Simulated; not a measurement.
**YbSb (Fm-3m): phonons and vibrational spectra**

Wanted: phonon frequencies of YbSb (Fm-3m) and what follows from them.

Program: an electronic-structure code. Level of theory: DFT PBEsol, scalar-relativistic, plane waves, PAW. Results are calculated unless marked as measured.

## Step 1: Starting point

It takes space group Fm-3m (No. 225, cubic). The conventional cell has a = 5.922 Å, b = 5.922 Å, c = 5.922 Å, α = 90.00°, β = 90.00°, γ = 90.00°. Nearest to Yb lie 6 Sb at 2.96 Å. Nearest to Sb lie 6 Yb at 2.96 Å. Farther neighbours are not listed.

Structure file:

```cif
data_structure
_symmetry_space_group_name_H-M 'P 1'
_symmetry_Int_Tables_number 1
_cell_length_a 4.1875
_cell_length_b 4.1875
_cell_length_c 4.1875
_cell_angle_alpha 60.000
_cell_angle_beta 60.000
_cell_angle_gamma 60.000
_cell_volume 51.92
loop_
_atom_site_label
_atom_site_type_symbol
_atom_site_fract_x
_atom_site_fract_y
_atom_site_fract_z
_atom_site_occupancy
Yb1 Yb 0.00000 0.00000 0.00000 1
Sb2 Sb 0.50000 0.50000 0.50000 1
```

## Step 2: Bringing the structure to rest

Harmonic phonons are second derivatives at a point where the forces vanish, and they are wanted at zero stress, so atoms and cell are relaxed first.

The input, input.yaml:

```yaml
crystal:
  lattice:
    - [0.0, 2.961, 2.961]
    - [2.961, 0.0, 2.961]
    - [2.961, 2.961, 0.0]
  atoms:
    - { symbol: Yb, position: [0.0, 0.0, 0.0] }
    - { symbol: Sb, position: [0.5, 0.5, 0.5] }
kpoints:
  mp_grid: { grid: [12, 12, 12] }
hamiltonian:
  xc: pbesol
scf:
  occupations: { method: gaussian, width: 0.1 }
output:
  forces: true
  stress: true
  eigenvalues: true
  write_density: true
  write_potential: true
  elf: true
  volumetric_format: npy
relax:
  adjacent_minimum: "off"
  f_tol: 0.005
  max_steps: 80
  cell: { stress_tol: 0.05 }
```

On the command line:

```console
> dft run input.yaml --threads 4 --pin off --max-ram 14336MiB --backend cpu --events-out ev --progress --plain --runs-dir out
```

Numbers of over 12 decimals in the logs are rounded to 6 here.

Output:

```text
Engine: dft, x86_64-unknown-linux-gnu
Pseudopotentials: kind: paw
Pseudopotential: Yb, paw, valence charge 24, recommended cutoff 420 eV (normal), Yb.paw
Pseudopotential: Sb, paw, valence charge 15, recommended cutoff 420 eV (normal), Sb.paw
Functional definition: PBEsol
  exchange = pbesol_x
  correlation = pbesol_c
Crystal: 2 atoms, lattice volume = 51.921 Å³
Basis set: ecut = 420 eV, 965 PW (Γ), exchange–correlation on 60×60×60 points (8 copies of the dense FFT grid, shifted against one another)
Bands: 24, of which v1, the nominal top of the filled ones, is band 20 counted from 1 (19 counted from 0)
Symmetry: 48 space group operations
Space group: Fm-3m (ITA 225), of the structure as read, at distance tolerance 3.7e-5 Å
k-points: 72 of 1728
Non-local potential: Yb, projectors of the file, l = 0: 3, l = 1: 2, l = 2: 2, l = 3: 3
Non-local potential: Sb, projectors of the file, l = 0: 2, l = 1: 2, l = 2: 2, l = 3: 2
PAW form: soft (Blöchl's): semilocal exchange-correlation on the pseudo side does not see the compensation charge
PAW frozen core: Yb, regenerated for the run's functional, and the local potential with it (the file was generated under x = pbe(κ = 0.804, μ = 0.219515), c = pbe(β = 0.066725))
PAW frozen core: Sb, regenerated for the run's functional, and the local potential with it (the file was generated under x = pbe(κ = 0.804, μ = 0.219515), c = pbe(β = 0.066725))
PAW one-centre angular grid: Yb, 590 points (default); XC on 64 Gauss nodes
PAW one-centre angular grid: Sb, 590 points (default); XC on 64 Gauss nodes
Initial density: superposition of atomic densities (neutral atoms: chi_scale 0, normalization atom), corrected by the library's trained network
Initial wavefunctions: pseudopotential atomic-orbital guess
Functional: x = pbesol(κ = 0.804, μ = 0.123457), c = pbesol(β = 0.046)
SCF iter   1: F=—  HF=-20086.248173 eV  |F-HF|=—  |Δ(HF+E_count)|=         —  Δρ=4.96e-3  dr2=1.24e-2  ethr=1.77e-3  ⟨swp⟩=5.8  Hψ=7364  notcnv=0
preconditioner: auto → Kerker (q_TF=auto, 2.601 Å⁻¹)  [metal: Δε(μ)=0.051 eV  Ē_g=16.096 eV  σ=0.100 eV  W_gap=0.27  n_scr=14 (ndim 8)  ℏωp=31.3 eV  f_vac=0.000  D(μ)=3.06/eV (n_scr^D=26)]
SCF iter   2: F=—  HF=-20086.243806 eV  |F-HF|=—  |Δ(HF+E_count)|=   4.37e-3  Δρ=2.39e-3  dr2=3.60e-3  ethr=3.17e-5  ⟨swp⟩=2.0  Hψ=3820  notcnv=0  defer=3
SCF iter   3: F=—  HF=-20086.243161 eV  |F-HF|=—  |Δ(HF+E_count)|=   6.45e-4  Δρ=7.29e-4  dr2=4.66e-4  ethr=9.24e-6  ⟨swp⟩=2.9  Hψ=2703  notcnv=0  defer=3
SCF iter   4: F=—  HF=-20086.243104 eV  |F-HF|=—  |Δ(HF+E_count)|=   5.71e-5  Δρ=2.41e-4  dr2=4.57e-5  ethr=1.20e-6  ⟨swp⟩=2.0  Hψ=2673  notcnv=0  defer=3
SCF iter   5: F=—  HF=-20086.243093 eV  |F-HF|=—  |Δ(HF+E_count)|=   1.17e-5  Δρ=1.51e-4  dr2=1.13e-5  ethr=1.17e-7  ⟨swp⟩=2.0  Hψ=3087  notcnv=0  defer=3
SCF iter   6: F=—  HF=-20086.243093 eV  |F-HF|=—  |Δ(HF+E_count)|=   6.23e-7  Δρ=4.06e-5  dr2=1.09e-6  ethr=2.89e-8  ⟨swp⟩=2.0  Hψ=3079  notcnv=0  defer=3
SCF iter   7: F=—  HF=-20086.243093 eV  |F-HF|=—  |Δ(HF+E_count)|=   4.10e-7  Δρ=1.69e-5  dr2=1.52e-7  ethr=2.79e-9  ⟨swp⟩=2.1  Hψ=3107  notcnv=0  defer=3
SCF iter   8: F=-20086.243093 eV  HF=-20086.243093 eV  |F-HF|=1.94e-9  |Δ(HF+E_count)|=  2.33e-10  Δρ=4.23e-6  dr2=9.04e-9  ethr=2.56e-10  ⟨swp⟩=11.4  Hψ=14472  notcnv=0
SCF 1 converged in 8 iterations: F = -20086.243093 eV  dr2 = 9.04e-9
  greatest PAW one-centre occupation: 0.997 electrons in one spin orbital (limit 2), on the Yb atom at site 0 (counted from 0), in its partial waves of l = 0
relax step   1: F+E_penalty+E_count = -20086.24309283 eV  Δ(F+E_penalty+E_count) = +0.000e0 eV  max|allowed force component| = 3.250e-28 eV/Å  Δτ_max = 0.0000 Å  P = +5.720 GPa  Ω = 51.921 Å³  (8 SCF iters, dr2 threshold 1.00e-7 eV, accepted)
Crystal: 2 atoms, lattice volume = 59.891 Å³
Basis set: ecut = 420 eV, 1211 PW (Γ), exchange–correlation on 60×60×60 points (8 copies of the dense FFT grid, shifted against one another)
Initial density: handed on by an earlier stage of this run
Initial wavefunctions: those handed on with the density
iter 1 solved again at ethr=1.87e-3 eV; its pass at ethr=3.10e-3 eV (dr2=7.31e-1 eV) is discarded
SCF iter   1: F=—  HF=-20086.386874 eV  |F-HF|=—  |Δ(HF+E_count)|=         —  Δρ=3.81e-2  dr2=7.21e-1  ethr=1.87e-3  ⟨swp⟩=1.7  Hψ=13670  notcnv=0
preconditioner: auto → Kerker (q_TF=auto, 2.540 Å⁻¹)  [metal: Δε(μ)=0.012 eV  Ē_g=16.049 eV  σ=0.100 eV  W_gap=0.07  n_scr=14 (ndim 8)  ℏωp=29.2 eV  f_vac=0.000  D(μ)=2.50/eV (n_scr^D=14)]
SCF iter   2: F=—  HF=-20086.314144 eV  |F-HF|=—  |Δ(HF+E_count)|=   7.27e-2  Δρ=9.11e-3  dr2=3.92e-2  ethr=1.85e-3  ⟨swp⟩=2.4  Hψ=2597  notcnv=0
SCF iter   3: F=—  HF=-20086.308796 eV  |F-HF|=—  |Δ(HF+E_count)|=   5.35e-3  Δρ=1.94e-3  dr2=2.02e-3  ethr=1.00e-4  ⟨swp⟩=2.1  Hψ=3141  notcnv=0  defer=1
SCF iter   4: F=—  HF=-20086.307854 eV  |F-HF|=—  |Δ(HF+E_count)|=   9.43e-4  Δρ=5.16e-4  dr2=1.54e-4  ethr=5.18e-6  ⟨swp⟩=2.8  Hψ=3450  notcnv=0  defer=1
SCF iter   5: F=—  HF=-20086.308104 eV  |F-HF|=—  |Δ(HF+E_count)|=   2.50e-4  Δρ=7.31e-4  dr2=3.19e-4  ethr=3.96e-7  ⟨swp⟩=3.2  Hψ=3947  notcnv=0  defer=1
SCF iter   6: F=—  HF=-20086.308085 eV  |F-HF|=—  |Δ(HF+E_count)|=   1.97e-5  Δρ=1.57e-4  dr2=1.94e-5  ethr=3.96e-7  ⟨swp⟩=1.3  Hψ=1846  notcnv=0  defer=1
SCF iter   7: F=—  HF=-20086.308083 eV  |F-HF|=—  |Δ(HF+E_count)|=   1.40e-6  Δρ=2.65e-5  dr2=5.37e-7  ethr=4.97e-8  ⟨swp⟩=2.3  Hψ=2718  notcnv=0  defer=1
SCF iter   8: F=-20086.308083 eV  HF=-20086.308083 eV  |F-HF|=7.35e-8  |Δ(HF+E_count)|=   3.84e-9  Δρ=9.86e-6  dr2=4.63e-8  ethr=5.13e-10  ⟨swp⟩=15.2  Hψ=19198  notcnv=0
SCF 2 converged in 8 iterations: F = -20086.308083 eV  dr2 = 4.63e-8
  Residual-converged pass: ⟨swp⟩=1.0  Hψ=2018  notcnv=0  max |occ|·‖R‖ = 7.1e-9 eV (tolerance 1.0e-8 eV)  dr2=4.63e-8  dr2_onsite=8.22e-8  max |Δocc| = 2.9e-11
relax step   2: F+E_penalty+E_count = -20086.30808309 eV  Δ(F+E_penalty+E_count) = -6.499e-2 eV  max|allowed force component| = 2.280e-28 eV/Å  Δτ_max = 0.0000 Å  P = -2.113 GPa  Ω = 59.891 Å³  energy of the carried Pulay correction = -1.513e-3 eV  (8 SCF iters, dr2 threshold 2.00e-7 eV, accepted)
Crystal: 2 atoms, lattice volume = 57.510 Å³
Basis set: ecut = 420 eV, 1139 PW (Γ), exchange–correlation on 60×60×60 points (8 copies of the dense FFT grid, shifted against one another)
iter 1 solved again at ethr=1.62e-4 eV; its pass at ethr=3.10e-3 eV (dr2=6.31e-2 eV) is discarded
SCF iter   1: F=—  HF=-20086.332088 eV  |F-HF|=—  |Δ(HF+E_count)|=         —  Δρ=1.14e-2  dr2=6.25e-2  ethr=1.62e-4  ⟨swp⟩=1.8  Hψ=11868  notcnv=0
preconditioner: auto → Kerker (q_TF=auto, 2.557 Å⁻¹)  [metal: Δε(μ)=0.004 eV  Ē_g=15.876 eV  σ=0.100 eV  W_gap=0.02  n_scr=14 (ndim 8)  ℏωp=29.8 eV  f_vac=0.000  D(μ)=3.98/eV (n_scr^D=50)]
SCF iter   2: F=—  HF=-20086.327761 eV  |F-HF|=—  |Δ(HF+E_count)|=   4.33e-3  Δρ=5.25e-3  dr2=1.30e-2  ethr=1.60e-4  ⟨swp⟩=1.2  Hψ=1768  notcnv=0
SCF iter   3: F=—  HF=-20086.327073 eV  |F-HF|=—  |Δ(HF+E_count)|=   6.88e-4  Δρ=5.88e-4  dr2=2.51e-4  ethr=3.34e-5  ⟨swp⟩=1.9  Hψ=2073  notcnv=0
SCF iter   4: F=—  HF=-20086.327120 eV  |F-HF|=—  |Δ(HF+E_count)|=   4.64e-5  Δρ=2.00e-4  dr2=1.76e-5  ethr=6.43e-7  ⟨swp⟩=3.0  Hψ=3707  notcnv=0
SCF iter   5: F=—  HF=-20086.327124 eV  |F-HF|=—  |Δ(HF+E_count)|=   4.22e-6  Δρ=1.26e-4  dr2=6.17e-6  ethr=4.51e-8  ⟨swp⟩=2.6  Hψ=3247  notcnv=0
SCF iter   6: F=—  HF=-20086.327124 eV  |F-HF|=—  |Δ(HF+E_count)|=   6.12e-8  Δρ=3.20e-5  dr2=7.73e-7  ethr=1.58e-8  ⟨swp⟩=2.8  Hψ=3384  notcnv=0
SCF iter   7: F=—  HF=-20086.327123 eV  |F-HF|=—  |Δ(HF+E_count)|=   3.13e-7  Δρ=2.63e-5  dr2=2.98e-7  ethr=5.13e-10  ⟨swp⟩=15.0  Hψ=20630  notcnv=0
SCF iter   8: F=-20086.327123 eV  HF=-20086.327123 eV  |F-HF|=3.01e-8  |Δ(HF+E_count)|=   5.21e-8  Δρ=8.47e-6  dr2=3.01e-8  ethr=5.13e-10  ⟨swp⟩=11.0  Hψ=14338  notcnv=0
SCF 3 converged in 8 iterations: F = -20086.327123 eV  dr2 = 3.01e-8
relax step   3: F+E_penalty+E_count = -20086.32712340 eV  Δ(F+E_penalty+E_count) = -1.904e-2 eV  max|allowed force component| = 1.459e-29 eV/Å  Δτ_max = 0.0000 Å  P = -0.330 GPa  Ω = 57.510 Å³  energy of the carried Pulay correction = -1.084e-3 eV  (8 SCF iters, dr2 threshold 2.00e-7 eV, accepted)
[...]
relax step   4: F+E_penalty+E_count = -20086.32760091 eV  Δ(F+E_penalty+E_count) = -4.775e-4 eV  max|allowed force component| = 1.328e-28 eV/Å  Δτ_max = 0.0000 Å  P = +0.026 GPa  Ω = 57.091 Å³  energy of the carried Pulay correction = -1.007e-3 eV  (6 SCF iters, dr2 threshold 2.00e-7 eV, accepted)
Initial wavefunctions: pseudopotential atomic-orbital guess (no wavefunctions were taken with the density)
iter 1 solved again at ethr=5.86e-8 eV; its pass at ethr=3.10e-3 eV (dr2=2.29e-5 eV) is discarded
SCF iter   1: F=—  HF=-20086.328526 eV  |F-HF|=—  |Δ(HF+E_count)|=         —  Δρ=8.64e-5  dr2=6.15e-7  ethr=5.86e-8  ⟨swp⟩=4.0  Hψ=13919  notcnv=0
preconditioner: auto → Kerker (q_TF=auto, 2.560 Å⁻¹)  [metal: Δε(μ)=0.024 eV  Ē_g=15.941 eV  σ=0.100 eV  W_gap=0.13  n_scr=14 (ndim 8)  ℏωp=29.9 eV  f_vac=0.000  D(μ)=3.38/eV (n_scr^D=26)]
SCF iter   2: F=—  HF=-20086.328526 eV  |F-HF|=—  |Δ(HF+E_count)|=   1.99e-8  Δρ=5.50e-5  dr2=7.90e-7  ethr=1.58e-9  ⟨swp⟩=2.2  Hψ=3136  notcnv=0
SCF iter   3: F=—  HF=-20086.328525 eV  |F-HF|=—  |Δ(HF+E_count)|=   4.02e-7  Δρ=1.72e-5  dr2=2.33e-7  ethr=1.58e-9  ⟨swp⟩=2.0  Hψ=2694  notcnv=0
SCF iter   4: F=—  HF=-20086.328525 eV  |F-HF|=—  |Δ(HF+E_count)|=   5.96e-8  Δρ=2.63e-6  dr2=3.99e-9  ethr=5.98e-10  ⟨swp⟩=1.1  Hψ=1738  notcnv=0
SCF iter   5: F=—  HF=-20086.328525 eV  |F-HF|=—  |Δ(HF+E_count)|=   1.88e-9  Δρ=1.25e-6  dr2=7.09e-10  ethr=1.02e-11  ⟨swp⟩=2.3  Hψ=3126  notcnv=0
SCF iter   6: F=—  HF=-20086.328525 eV  |F-HF|=—  |Δ(HF+E_count)|=  1.96e-10  Δρ=5.81e-7  dr2=2.82e-10  ethr=1.82e-12  ⟨swp⟩=2.0  Hψ=2664  notcnv=0
SCF iter   7: F=—  HF=-20086.328525 eV  |F-HF|=—  |Δ(HF+E_count)|=  4.73e-11  Δρ=2.70e-7  dr2=4.68e-11  ethr=1.00e-12  ⟨swp⟩=2.2  Hψ=2532  notcnv=0
SCF iter   8: F=-20086.328525 eV  HF=-20086.328525 eV  |F-HF|=1.46e-11  |Δ(HF+E_count)|=    0.00e0  Δρ=1.43e-7  dr2=9.13e-12  ethr=1.00e-12  ⟨swp⟩=6.7  Hψ=9064  notcnv=0
SCF 5 converged in 8 iterations: F = -20086.328525 eV  dr2 = 9.13e-12
relax step   5: F+E_penalty+E_count = -20086.32852548 eV  Δ(F+E_penalty+E_count) = -9.246e-4 eV  max|allowed force component| = 2.051e-28 eV/Å  Δτ_max = 0.0000 Å  P = +0.022 GPa  Ω = 57.091 Å³  stress off target by 2.16e-2 GPa  SCF on the basis re-selected at this cell (its energy is not comparable with the rows above)  (8 SCF iters)
basis re-selected at this cell: Δ(F+E_penalty+E_count) = -9.246e-4 eV, ΔP = -0.004 GPa vs the last step (what re-selecting the basis moved, of the pressure what is left beyond the Pulay correction that the steps carried, after the strain that the cell walked since its last selection, with what the two solves' SCF thresholds leave and, on support functions, any second-order correction that the steps lacked; it is no m [...]
SCF converged after 8 iterations
Free energy (F): -20086.328525 eV
Harris-Foulkes:  -20086.328525 eV  (|F-HF|=1.46e-11)
Internal energy: -20086.311637 eV  (E = F + TS)
E sigma→0 (E₀):  -20086.320081 eV
Entropy (-TS):   -0.016889 eV (-8.444 meV/atom)
Fermi energy:    11.044546 eV
--- Per-component energies (eV) ---
  E_band       = -117.364160
  E_kinetic    = 569.834780
  E_local      = -7641.292361  (includes V_loc(G=0)·N_el)
  E_nonlocal   = 906.004549
  E_hartree    = 3360.605261
  E_xc         = -303.048399
  E_vxc        = -304.054813  (∫ρ·V_xc dr)
  E_paw        = -11729.823609  (= ΣΔE_a)
  E_vpaw       = -369.067109  (= ΣTr[D̂ρ^β])
  E_aug_tail   = 0.000001  (compensation charges beyond the density's cutoff)
  E_ewald      = -5250.052910
  E_core_change = 1.461051  (= ΣΔE_core)
  E_smearing   = -0.016889  (= −TS)
  E_closure    = 0.000000  (closes the sum)
  Σ components = -20086.328525   (vs F -20086.328525, Δ=0.00e0)
--- Forces (eV/Å), atoms counted from 1 ---
  atom   1  Yb    -0.00000000     0.00000000    -0.00000000
  atom   2  Sb     0.00000000    -0.00000000    -0.00000000
  max |Σ_I F_I| component: 3.98e-28 eV/Å
--- Stress (GPa, compression-positive) ---
        0.021639      -0.000000      -0.000000
       -0.000000       0.021639      -0.000000
       -0.000000      -0.000000       0.021639
  P = ⅓ Tr σ = 0.0216 GPa (0.216 kbar)
--- Band table (eV; the first three rows and the last of 72) ---
  k-point 0: bands = [... 16 lower, 10.7459, 12.7379, 12.7379, 12.7379, 13.6401, 13.6401, 13.6401, 14.5346]
  k-point 1: bands = [... 16 lower, 10.7460, 11.9846, 12.3410, 12.3410, 13.8116, 13.8116, 13.8894, 14.9790]
  k-point 2: bands = [... 16 lower, 10.7464, 11.0918, 11.7210, 11.7210, 14.0068, 14.1214, 14.1214, 15.9318]
  k-point 71: bands = [... 16 lower, 10.7131, 10.7131, 10.7783, 10.8057, 14.8847, 14.9456, 14.9456, 16.9594]
--- Relaxed structure (4 steps of the walk, 4 accepted, 1 SCFs on fresh bases) ---
  F+E_penalty+E_count = -20086.32852548 eV   max|allowed force component| = 2.051e-28 eV/Å   (the final SCF, on the basis selected at the relaxed cell)
  cell:  # Å, volume = 57.0908 Å³
    - [0, 3.056179, 3.056179]
    - [3.056179, 0, 3.056179]
    - [3.056179, 3.056179, 0]
  atoms:
    - { symbol: Yb, position: [0, 0, 0] }
    - { symbol: Sb, position: [0.500000, 0.500000, 0.500000] }
```

Wall time 6.1 s (4 threads of Intel Xeon Platinum 8488C (Sapphire Rapids), shared host); peak memory 0.52 GiB; 22 s of CPU time.

Relaxation path:

| step | energy less that of the first step (eV) | largest force component (eV/Å) | pressure (GPa) | volume (Å³) |
| --- | --- | --- | --- | --- |
| 1 | 0.0000 | 0.0000 | 5.72 | 51.92 |
| 2 | -0.0650 | 0.0000 | -2.11 | 59.89 |
| 3 | -0.0840 | 0.0000 | -0.33 | 57.51 |
| 4 | -0.0845 | 0.0000 | 0.03 | 57.09 |
| 5* | -0.0854 | 0.0000 | 0.02 | 57.09 |

Relaxation steps marked * repeat the geometry before them on a plane-wave basis chosen anew for their cell, so energy and pressure can jump there.

Forces are held to the 48 operations that the run works with; a distortion that breaks them can't arise in this run.

| conventional cell, symmetrised | before | after | change |
| --- | --- | --- | --- |
| a (Å) | 5.922 | 6.112 | +3.2 % |
| b (Å) | 5.922 | 6.112 | +3.2 % |
| c (Å) | 5.922 | 6.112 | +3.2 % |
| volume (Å³/atom) | 25.96 | 28.55 | +10.0 % |

The relaxed structure:

```
Yb Sb
1.0
     0.00000    3.05618    3.05618
     3.05618    0.00000    3.05618
     3.05618    3.05618    0.00000
Yb Sb
1 1
Direct
  0.00000 0.00000 0.00000
  0.50000 0.50000 0.50000
```

Numbers from this step:

```yaml
pressure: 0.02164 GPa
volume_per_atom: 28.55 Å³
gap_on_the_k_mesh: 0 eV
```

Electrostatic potential energy in the ac plane of the conventional cell at fractional y = 0.000, with atoms of Yb and Sb within 0.2 Å of it. With pseudopotentials it is smooth inside the atoms' cores, unlike the true potential.

Values in eV, 9 rows by 16 columns, each cell a mean:
```
-42 -29  -7   8  10   3 -11 -14 -14 -14  -4   9  10   2 -20 -39
 -1   4   9  13  14  12   8   2   1   5  10  13  13  11   6   1
  6   9  12  14  14  12  10   6   5   8  11  13  14  13  10   7
-14 -11   0  10  11   4 -13 -29 -33 -21  -2   9  11   6  -7 -13
-14 -15  -8   7   9  -2 -28 -49 -51 -39 -13   6   9   0 -14 -14
-10  -6   4  11  12   7  -5 -18 -21 -11   3  10  12   8  -2  -9
  9  10  12  14  14  13  11   9   9  10  12  14  14  13  11   9
-10  -3   7  12  13  11   3  -4  -5   0   8  12  13   9   2  -8
-48 -36 -11   7  10   1 -13 -14 -14 -15  -6   8  10  -1 -25 -46
```
Columns run along a (6.1 Å; values clipped at the 3rd and 97th percentile), rows up along c (6.1 Å), edges of the conventional cell, whose origin can differ from the input's. Atoms in or near the plane, at fractional coordinates: Yb at (0.00, 0.00), Yb at (0.50, 0.50), Sb at (0.50, 0.00), Sb at (0.00, 0.50).

Valence density in the ac plane of the conventional cell at fractional y = 0.000, with atoms of Yb and Sb within 0.2 Å of it. It is the smooth field of the valence electrons, not physical close to the nuclei.

Ten steps, logarithmic in the rise over the least value, from '_' (0 e/Å³) to '@' (34 e/Å³), each cell a mean:
```
@@##--..__..::**%%##==..____::++%%
**==::______..--====::..____..--++
::..________....::....________..::
________________..________________
..________________________________
::....________..::::..________....
==--..______::==**++--..____..::==
##++::..__..--##@@%%++::____..==##
%%**--..__..==%%@@@@**::__..::==%%
**==::..____--**%%##==..____..--**
--::..______..--==--::______....::
....____________....____________..
__________________________________
..____________......____________..
==::..______..::--::....______::--
##**::____..::==**++--..____..==##
@@##==..__..--**%%##==::..__::**@@
```
Columns run along a (6.1 Å), rows up along c (6.1 Å), edges of the conventional cell, whose origin can differ from the input's. Atoms in or near the plane, at fractional coordinates: Yb at (0.00, 0.00), Yb at (0.50, 0.50), Sb at (0.50, 0.00), Sb at (0.00, 0.50).

ELF in the ac plane of the conventional cell at fractional y = 0.000, with atoms of Yb and Sb within 0.2 Å of it. It is the smooth field of the valence electrons, not physical close to the nuclei.

Ten even steps from '0' (0.00) to '9' (0.78), each cell a mean:
```
99624641002562489
97314753224662268
43114776556752124
22223566666532222
66643222322223566
56763113442125765
23574137986226642
01464269998426520
00464279899436520
02474259997326631
44674125763126754
67763112221125776
44432344444333444
22113677667642112
75214764445762136
99524742013662379
89724640002562499
```
Columns run along a (6.1 Å), rows up along c (6.1 Å), edges of the conventional cell, whose origin can differ from the input's. Atoms in or near the plane, at fractional coordinates: Yb at (0.00, 0.00), Yb at (0.50, 0.50), Sb at (0.50, 0.00), Sb at (0.00, 0.50).

In this step the volume went from 25.96 to 28.55 Å³/atom.

## Step 3: Bringing the structure to rest

The relaxation is repeated from its end on the same settings, as a check that it has come to rest.

input.yaml, the sections that differ from step 2:

```yaml
crystal:
  lattice:
    - [0.0, 3.0561788913, 3.0561788913]
    - [3.0561788913, 0.0, 3.0561788913]
    - [3.0561788913, 3.0561788913, 0.0]
  atoms:
    - { symbol: Yb, position: [0.0, 0.0, 0.0] }
    - { symbol: Sb, position: [0.5, 0.5, 0.5] }
output:
  forces: true
  stress: true
  eigenvalues: true
# kpoints, hamiltonian, scf, relax: as in step 2
```

Output:

```text
[...]
Crystal: 2 atoms, lattice volume = 57.091 Å³
Basis set: ecut = 420 eV, 1139 PW (Γ), exchange–correlation on 60×60×60 points (8 copies of the dense FFT grid, shifted against one another)
Bands: 24, of which v1, the nominal top of the filled ones, is band 20 counted from 1 (19 counted from 0)
Symmetry: 48 space group operations
[...]
k-points: 72 of 1728
[...]
k-point 71: bands = [... 16 lower, 10.7131, 10.7131, 10.7783, 10.8057, 14.8847, 14.9456, 14.9456, 16.9594]
--- Relaxed structure (1 steps of the walk, 1 accepted, 1 SCFs on fresh bases) ---
[...]
cell:  # Å, volume = 57.0908 Å³
    - [0.0, 3.0561788913, 3.0561788913]
    - [3.0561788913, 0.0, 3.0561788913]
    - [3.0561788913, 3.0561788913, 0.0]
  atoms:
    - { symbol: Yb, position: [0.0, 0.0, 0.0] }
    - { symbol: Sb, position: [0.5, 0.5, 0.5] }
[key lines of the parts left out:]
SCF converged after 6 iterations
Free energy (F): -20086.328525 eV
Fermi energy:    11.044545 eV
P = ⅓ Tr σ = 0.0216 GPa (0.216 kbar)
```

Wall time 2.3 s (4 threads); peak memory 0.5 GiB; 7.8 s of CPU time.

Little changed from the start: no atom moved by 0.005 Å and no cell edge by 0.1 %.

Numbers from this step:

- pressure: 0.02165 GPa

In this step the volume went from 28.55 to 28.55 Å³/atom.

(Part 1 of 3 ends here.)

[Logs are printed without paths, hosts, clocks, repeated set-up lines and the standing remarks that a program may print on its own settings, such as how far it seeks lower states.]

[Hosts, paths, dates, database ids (printed as entryN), source tags and the programs' standing remarks are cut or masked in the printed files.]
